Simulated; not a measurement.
## Angle-resolved view of the (210) face of CsCl-type RuSi (slab Ru8Si9)

How far below the vacuum do the levels of the (210) face of CsCl-type RuSi (slab Ru8Si9) lie, and where along the normal do they sit?

Calculated with an electronic-structure code; DFT, PBEsol, plane-wave PAW, default files, scalar-relativistic, in the first sound run; inputs show where later runs differ.

**1. Set-up**

The cell holds 17 atoms: 9 Si and 8 Ru. Its edges and angles: a = 2.916 Å, b = 6.521 Å, c = 26.433 Å, α = 90.0°, β = 90.0°, γ = 90.0°. It derives from SiRu. How the cell was made: not stoichiometric; both faces alike. Regions: L1, 1 atom (1 Si); L2, 1 atom (1 Ru); L3, 1 atom (1 Si); mid, 5 atoms (3 Si and 2 Ru); rest, 9 atoms (5 Ru and 4 Si). Vacuum lies along c.

**2. Bands by layer**

The main run: bands along the zone's path, each state's share in the top and middle regions, the DOS and the planar potential.

Contents of input.yaml:

```yaml
crystal:
  lattice:
    - [2.91612407, 0.0, 0.0]
    - [0.0, 6.5206516513, 0.0]
    - [0.0, 0.0, 26.4330426421]
  atoms:
    - { symbol: Si, position: [0.5, 0.697473683, 0.6925140678] }
    - { symbol: Ru, position: [1.0, 0.4235565382, 0.6681013953] }
    - { symbol: Si, position: [0.5, 0.1295720033, 0.6505710084] }
    - { symbol: Ru, position: [1.0, 0.8383747445, 0.6249492887] }
    - { symbol: Si, position: [0.5, 0.5244865846, 0.5990730318] }
    - { symbol: Ru, position: [1.0, 0.226084836, 0.574005688] }
    - { symbol: Si, position: [0.5, 0.926084836, 0.549337125] }
    - { symbol: Ru, position: [1.0, 0.626084836, 0.524668563] }
    - { symbol: Si, position: [0.5, 0.326084836, 0.5] }
    - { symbol: Ru, position: [1.0, 0.026084836, 0.475331437] }
    - { symbol: Si, position: [0.5, 0.726084836, 0.450662875] }
    - { symbol: Ru, position: [1.0, 0.426084836, 0.425994312] }
    - { symbol: Si, position: [0.5, 0.1276830874, 0.4009269682] }
    - { symbol: Ru, position: [1.0, 0.8137949275, 0.3750507113] }
    - { symbol: Si, position: [0.5, 0.5225976687, 0.3494289916] }
    - { symbol: Ru, position: [1.0, 0.2286131338, 0.3318986047] }
    - { symbol: Si, position: [0.5, 0.954695989, 0.3074859322] }
kpoints:
  mp_grid: { grid: [12, 6, 1] }
scf:
  occupations: { method: fermi_dirac, width: 0.05 }
  n_extra_bands: 15
hamiltonian:
  xc: pbesol
  pseudopotentials: { kind: paw }
output:
  forces: true
  write_potential: true
  volumetric_format: []
  dos:
    projected:
      site_lists:
        layer_1: [0]
        layer_2: [1]
        layer_3: [2]
        middle: [6, 7, 8, 9, 10]
        other_layers: [3, 4, 5, 11, 12, 13, 14, 15, 16]
    de: 0.05
    e_range: [-30, 12]
    method: { smearing: { sigma: 0.15, scheme: gaussian } }
  eigenstates:
    kpoints:
      - [0.5, 0.0, 0.0]
      - [0.45833333, 0.0, 0.0]
      - [0.41666667, 0.0, 0.0]
      - [0.375, 0.0, 0.0]
      - [0.33333333, 0.0, 0.0]
      - [0.29166667, 0.0, 0.0]
      # [... 28 more points ...]
      - [0.5, 0.16666667, 0.0]
      - [0.5, 0.08333333, 0.0]
    e_range: [-8.0, 4.0]
    unfold:
      supercell_matrix: [[1, 0, 0], [0, 1, 0], [0, 0, 1]]
      layers:
        axis: 3
        edges: [0.15616, 0.387988, 0.419496, 0.580504, 0.61201, 0.843838]
```

Command:

```
$ dft run input.yaml --threads 8 --pin off --max-ram 20480MiB --backend cpu --events-out ev --progress --plain --runs-dir out
```

Numbers of over 12 decimals in the logs are rounded to 6 here.

Output:

```text
scf.n_extra_bands = 15 over 82 filled bands (N_el = 164.0): the run solves 97 bands
Engine: dft, x86_64-unknown-linux-gnu
Pseudopotentials: kind: paw
Pseudopotential: Si, paw, valence charge 4, recommended cutoff 420 eV (normal), Si.paw
Pseudopotential: Ru, paw, valence charge 16, recommended cutoff 420 eV (normal), Ru.paw
Functional definition: PBEsol
  exchange = pbesol_x
  correlation = pbesol_c
Crystal: 17 atoms, lattice volume = 502.625 Å³
Basis set: ecut = 420 eV, 9773 PW (Γ), exchange–correlation on 40×90×360 points (8 copies of the dense FFT grid, shifted against one another)
Bands: 97, of which v1, the nominal top of the filled ones, is band 82 counted from 1 (81 counted from 0)
Symmetry: 4 space group operations
Space group: P2/m (ITA 10), of the structure as read, at distance tolerance 8.0e-5 Å
k-points: 28 of 72
Non-local potential: Si, projectors of the file, l = 0: 2, l = 1: 2, l = 2: 2
Non-local potential: Ru, projectors of the file, l = 0: 3, l = 1: 2, l = 2: 2, l = 3: 1
PAW form: soft (Blöchl's): semilocal exchange-correlation on the pseudo side does not see the compensation charge
PAW frozen core: Si, regenerated for the run's functional, and the local potential with it (the file was generated under x = pbe(κ = 0.804, μ = 0.219515), c = pbe(β = 0.066725))
PAW frozen core: Ru, regenerated for the run's functional, and the local potential with it (the file was generated under x = pbe(κ = 0.804, μ = 0.219515), c = pbe(β = 0.066725))
PAW one-centre angular grid: Si, 110 points (default); XC on 64 Gauss nodes
PAW one-centre angular grid: Ru, 590 points (default); XC on 64 Gauss nodes
Initial density: superposition of atomic densities (neutral atoms: chi_scale 0, normalization atom), corrected by the library's trained network
Initial wavefunctions: pseudopotential atomic-orbital guess
Functional: x = pbesol(κ = 0.804, μ = 0.123457), c = pbesol(β = 0.046)
SCF iter   1: F=—  HF=-52132.222155 eV  |F-HF|=—  |Δ(HF+E_count)|=         —  Δρ=6.25e-3  dr2=1.87e-1  ethr=1.77e-3  ⟨swp⟩=10.9  Hψ=14800  notcnv=0  defer=46
preconditioner: auto → LDOS  [metal: Δε(μ)=0.023 eV  Ē_g=6.232 eV  σ=0.050 eV  W_gap=0.11  n_scr=80 (ndim 8)  ℏωp=16.6 eV  f_vac=0.511  D(μ)=4.08/eV (n_scr^D=24)  β→1.0]
SCF iter   2: F=—  HF=-52132.271560 eV  |F-HF|=—  |Δ(HF+E_count)|=   4.94e-2  Δρ=8.03e-3  dr2=4.67e-1  ethr=1.14e-4  ⟨swp⟩=3.5  Hψ=6106  notcnv=0  defer=78
SCF iter   3: F=—  HF=-52132.198890 eV  |F-HF|=—  |Δ(HF+E_count)|=   7.27e-2  Δρ=2.05e-3  dr2=3.91e-2  ethr=1.14e-4  ⟨swp⟩=3.0  Hψ=5892  notcnv=0  defer=78
SCF iter   4: F=—  HF=-52132.193809 eV  |F-HF|=—  |Δ(HF+E_count)|=   5.08e-3  Δρ=5.48e-4  dr2=2.43e-3  ethr=2.39e-5  ⟨swp⟩=2.6  Hψ=4668  notcnv=0  defer=78
SCF iter   5: F=—  HF=-52132.193547 eV  |F-HF|=—  |Δ(HF+E_count)|=   2.63e-4  Δρ=1.07e-4  dr2=8.34e-5  ethr=1.48e-6  ⟨swp⟩=2.9  Hψ=5100  notcnv=0  defer=78
SCF iter   6: F=—  HF=-52132.193363 eV  |F-HF|=—  |Δ(HF+E_count)|=   1.83e-4  Δρ=4.31e-5  dr2=1.37e-5  ethr=5.09e-8  ⟨swp⟩=2.8  Hψ=5358  notcnv=0  defer=78
SCF iter   7: F=—  HF=-52132.193368 eV  |F-HF|=—  |Δ(HF+E_count)|=   4.60e-6  Δρ=1.67e-5  dr2=2.16e-6  ethr=8.38e-9  ⟨swp⟩=2.4  Hψ=4365  notcnv=0  defer=78
SCF iter   8: F=—  HF=-52132.193369 eV  |F-HF|=—  |Δ(HF+E_count)|=   1.16e-6  Δρ=5.94e-6  dr2=2.45e-7  ethr=1.32e-9  ⟨swp⟩=3.0  Hψ=4780  notcnv=0  defer=78
SCF iter   9: F=-52132.193369 eV  HF=-52132.193369 eV  |F-HF|=5.52e-8  |Δ(HF+E_count)|=   1.93e-7  Δρ=1.94e-6  dr2=2.29e-8  ethr=6.10e-11  ⟨swp⟩=25.5  Hψ=25815  notcnv=0
SCF 1 converged in 9 iterations: F = -52132.193369 eV  dr2 = 2.29e-8
  greatest PAW one-centre occupation: 0.999 electrons in one spin orbital (limit 2), on the Ru atom at site 15 (counted from 0), in its partial waves of l = 0
NSCF: frozen V_eff on 36 k-points
WARN: The input density's exchange-correlation potential varies sharply where the density is thin. Do not read a vacuum level from v_tot or v_xc, or from such a field of the output density. On a cell that repeats whose density bears no net charge and no dipole along the vacuum's axis use v_es (v_loc + v_h of the components); under efield.dipole_correction with no amplitude use v_es + v_field, which holds any external [...]
SCF converged after 9 iterations
Free energy (F): -52132.193369 eV
Harris-Foulkes:  -52132.193369 eV  (|F-HF|=5.52e-8)
Internal energy: -52132.159328 eV  (E = F + TS)
E sigma→0 (E₀):  -52132.176349 eV
Entropy (-TS):   -0.034041 eV (-2.002 meV/atom)
Fermi energy:    5.336985 eV
--- Per-component energies (eV) ---
  E_band       = -2782.258229
  E_kinetic    = 4535.282561
  E_local      = -215159.444027  (includes V_loc(G=0)·N_el)
  E_nonlocal   = 2991.918583
  E_hartree    = 104508.728257
  E_xc         = -2028.135858
  E_vxc        = -2357.703545  (∫ρ·V_xc dr)
  E_paw        = -31690.929282  (= ΣΔE_a)
  E_vpaw       = -1809.742276  (= ΣTr[D̂ρ^β])
  E_aug_tail   = -0.001640  (compensation charges beyond the density's cutoff)
  E_ewald      = 84708.111664
  E_core_change = 2.310414  (= ΣΔE_core)
  E_smearing   = -0.034041  (= −TS)
  E_closure    = -0.000000  (closes the sum)
  Σ components = -52132.193369   (vs F -52132.193369, Δ=0.00e0)
--- Forces (eV/Å), atoms counted from 1 ---
  atom   1  Si     0.00000000     0.00840871     0.01796914
  atom   2  Ru     0.00000000     0.00876711    -0.02863963
  atom   3  Si     0.00000000    -0.00005267     0.02868521
  atom   4  Ru     0.00000000     0.00284324    -0.01320555
  atom   5  Si     0.00000000    -0.01534608    -0.00477097
  atom   6  Ru     0.00000000    -0.22742017    -0.73854043
  atom   7  Si     0.00000000     0.14630945     0.16886355
  atom   8  Ru     0.00000000     0.17057921     0.41099093
  atom   9  Si     0.00000000     0.00000000     0.00000000
  atom  10  Ru     0.00000000    -0.17057921    -0.41099093
  atom  11  Si     0.00000000    -0.14630945    -0.16886355
  atom  12  Ru     0.00000000     0.22742017     0.73854043
  atom  13  Si     0.00000000     0.01534608     0.00477097
  atom  14  Ru     0.00000000    -0.00284324     0.01320555
  atom  15  Si     0.00000000     0.00005267    -0.02868521
  atom  16  Ru     0.00000000    -0.00876711     0.02863963
  atom  17  Si     0.00000000    -0.00840871    -0.01796914
  max |Σ_I F_I| component: 1.08e-16 eV/Å
--- Band table (eV; the first three rows and the last of 28) ---
  k-point 0: bands = [... 78 lower, 4.3684, 4.3845, 4.4729, 4.6173, 4.7387, 5.7905, 5.8018, 6.3296, ... 11 higher]
  k-point 1: bands = [... 78 lower, 4.2317, 4.4122, 4.5479, 4.6320, 4.7424, 5.6858, 5.8170, 6.2798, ... 11 higher]
  k-point 2: bands = [... 78 lower, 4.1470, 4.4637, 4.5990, 4.6840, 4.7499, 5.5790, 5.6994, 6.2067, ... 11 higher]
  k-point 27: bands = [... 78 lower, 5.0739, 5.1221, 5.3108, 5.4303, 6.0325, 6.1943, 6.2124, 6.3673, ... 11 higher]
```

Run time: 24 s. Hardware: 8 threads of Intel Xeon at 2.60GHz (Ice Lake), shared host; peak memory 3 GiB; 3.1 min of CPU time.

Numbers from this step:

| Property | Result |
| --- | --- |
| free energy | -52132.1934 eV |
| energy at zero smearing | -52132.1763 eV |
| smearing term TS | 0.03404 eV |
| Fermi energy | 5.337 eV |
| symmetry operations | 4 |
| zero of energy | Fermi level |
| share of occupied states in no projected shell | 0.0148 of the occupied states in the window |
| DOS at the Fermi level | 4.180 states/eV/cell |
| work function, upper face | 4.640 eV |
| work function, lower face | 4.640 eV |

A(k,E), total over k along the path and E. Zero: Fermi level.

Ten even steps from '_' (0.1 eV⁻¹) to '@' (14.6 eV⁻¹), each cell a mean:
```
....::--::..==--........::::::..__........__....::------..______..--......
::::::::::==--::==....______..::::........::====++==::::::::......::....::
**++==--==::::----==++========::------======--::::--++++====**++++++%%##**
--==++++==++--::--::..::::--------------::..____....::--==++****++++====--
++==----::::________::::::::::::::::::::::::::::====--::........::::--==++
----....__..::::..____________________________::::..::--========--::::----
++++**--..______..::::::::::------==----::::--....::::::::......--====**++
==========--::....--++******++==------==++==::........==--------::--**====
====++++++==++++******************++++++++++++==----======------****==++==
======++%%##**%%@@##====----==========++**++++++++##**++++**####++------==
........--##%%##******++====**##%%@@@@%%++**####%%##**++++====::::::::....
++++******++++++----==**%%##**############++++****++==----------==----==++
++========--==--******++++++++==--------==++++======**++******++**##**++++
--------------==----==========----..........--++++========--::======------
==----::--::::----==++==--========******++====::::::----====++==--::::--==
....::----==++++**++--::::------====++++####**++++--::..::::::::::----::..
--------====++==::----------::----------::--==++++==::..::::--::----::----
::----====++==::........__..::------::::::----==--==**==::....::--::----::
++++==++++::::::------::::::........::::..______--====++++====----==--==++
____....____..____....::..::::__..__________....____....--::::----....____
....__________....____________::..........______________..----::..::......
::::______________............______________________............::::::::::
```
Columns: k along the path (Å⁻¹) from 0 to 3.12 (not evenly spaced); rows upwards: E (eV) from -7.7 to 2.44.

A(k,E), top over k along the path and E. Zero: Fermi level.

Ten even steps from '_' (0.01 eV⁻¹) to '@' (3.82 eV⁻¹), each cell a mean:
```
....::--::..::--__......::::::..____......__..::::------::______..::::....
--::::::::--::::--..________..::::::..::::----------::::::::............--
====--::--..::--::------------::----------::......--==------======++****==
----**++++**==------....::::............________....::--==++++++====::::--
==----------..______--------==--==--------==----++++==--....__..::::--====
::::..::....----..________________....________--::..--==++++++==------::::
####**==..______::==::::::::::::------::::--==::::::::::::::::::--==++####
++++====++==::....::==******++==--::::--**++::::......----====--::--++++++
----======++++****++****####**##########**======----==------::::++++--==--
------==++++++**##**==--------========++++++++====++======++++++--::::::--
______..::==++++======++====++##%%@@@@##==++****##**====--::::......::..__
==++++++++==----::--++**%%##**##******##%%==--------::::--------==::----==
++======++==++==****++----::----::::::..--++==--==++**++++++++++++****++++
--------======++==----====----::....__......==##****++++==::::::--==--::--
==----::::::::----====------------============--::::----==++++====::----==
::::::--==++**++====::::::::------======**++======--::..::::--::::==--::::
------======----..::::----::::::::::--::::::--====--::..::--------::::::--
::::--::::::::........____..::::::--..::::::::::::--====--::::----::::::::
----::::::......::....::::..__....__......______..::::========------------
____..____________........::::______________..__________............______
....__________________________....__..__..________________....____::......
----________________________________________________....______......::----
```
Columns: k along the path (Å⁻¹) from 0 to 3.12 (not evenly spaced); rows upwards: E (eV) from -7.7 to 2.44.

A(k,E), middle over k along the path and E. Zero: Fermi level.

Ten even steps from '_' (0.0 eV⁻¹) to '@' (6.3 eV⁻¹), each cell a mean:
```
....::::::..==--....____........____......__......::::::..______..::____..
..::..::::++--::++::..________::....______..==++++++::..::::..........__..
****++==++::..::--++++======--::--::::--==++==--..::++++====****++++####**
==--==++----::........::------==++======--..____......::--==++++++++==++==
++==--......________..........________________..::::........__......::--++
----__________________________________________........::--::::::::..::----
::--++::____________....::::----------::......____..::....______..::--==::
--------::::......--==++======--::::::------......____==::::::::..--++----
++++****==------==++++++++======--::::::--==**==::::======------****==++++
======++@@%%##%%%%**==--::::----==----==++++==++++%%**++++**####++==--====
____....--%%@@%%##****==----++++**######******++######****++++--::::::..__
==++++++**++**++--::::==**++++****####****++**%%%%**==--::::..::--::--====
------==--::::::==++**####****++==============------==++**++++++++**++==--
----::........::::----========----............::::....::::----======--==--
--::::::::::....::--++==--========**####++==--......::------==--::....::--
........::::--==**++--::::::------====++####****==--::....::::::..::::....
------::::==++++--------------------::::::--====++++::....::::::----::----
::::--==++##++--::....____..::--::--..::::--==++--==**==::____......--::::
####**##%%==::::----------::..____..----::..____==**==++--::::..--====++##
____..::____..____......::::::__..__________....____::::++----====::....__
____..________....____________::..........______________::++**--::::..____
..::______________............______________________..........::----......
```
Columns: k along the path (Å⁻¹) from 0 to 3.12 (not evenly spaced); rows upwards: E (eV) from -7.7 to 2.44.

(Continued in part 2 of 3.)

[Logs are printed without paths, hosts, clocks, repeated set-up lines and the standing remarks that a program may print on its own settings, such as how far it seeks lower states.]

[Hosts, paths, dates, database ids (printed as entryN), source tags and the programs' standing remarks are cut or masked in the printed files.]

[Maps of the electrostatic potential energy from the program leave out the sawtooth potential of an applied field or a dipole correction, so their vacuum need not be flat; work functions include it.]
